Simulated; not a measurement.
Computed results, one entry a study.

```
! title: CaO (Lime, Fm-3m): phonons and vibrational spectra
! method: DFT PBEsol, scalar-relativistic, plane waves, PAW
! program: unnamed code
! settings of one run: cutoff 420 eV, 8×8×8 k-mesh, 4×4×4 q-mesh, fixed occupations
! cost: 3 runs, 1.8 min in all on 4 threads of Intel Xeon Platinum 8375C at 2.90GHz (Ice Lake), shared host (the runs of this entry)
! notes: With the macroscopic field of the longitudinal modes the top of the zone-centre spectrum lies at 551 cm⁻¹, against 273 cm⁻¹ without it. These are harmonic frequencies at zero temperature: anharmonic shifts, linewidths and thermal expansion are left out.
! space group after relaxation (within 0.01 Å): Fm-3m
! volume per atom: 13.5 Å³
! gap on the k-mesh: 3.54 eV
! highest optical mode at the zone centre (no LO-TO term): 273 cm⁻¹
! top of the zone-centre spectrum with the field: 551 cm⁻¹
! lowest optical zone-centre mode: 273 cm⁻¹
! mean high-frequency dielectric constant: 3.86
! mean static dielectric constant: 15.7
! largest Born charge (third of the trace): 2.36 e
! lowest mode on the q mesh (acoustic modes at Γ apart): 129 cm⁻¹
! highest frequency on the path or at a solved wavevector: 551 cm⁻¹
! zero-point energy per atom: 53.6 meV
! heat capacity at 300 K: 21.1 J/(mol atoms K)
! vibrational entropy at 300 K: 20.4 J/(mol atoms K)
! Debye temperature (second moment): 564 K
! imaginary modes on the 4×4×4 q mesh: none
CELL_PARAMETERS angstrom
0.00000 2.38357 2.38357
2.38357 0.00000 2.38357
2.38357 2.38357 0.00000
ATOMIC_POSITIONS crystal
Ca 0.00000 0.00000 0.00000
O 0.50000 0.50000 0.50000
```

[Logs are printed without paths, hosts, clocks, repeated set-up lines and the standing remarks that a program may print on its own settings, such as how far it seeks lower states.]

[Hosts, paths, dates, database ids (printed as entryN), source tags and the programs' standing remarks are cut or masked in the printed files.]
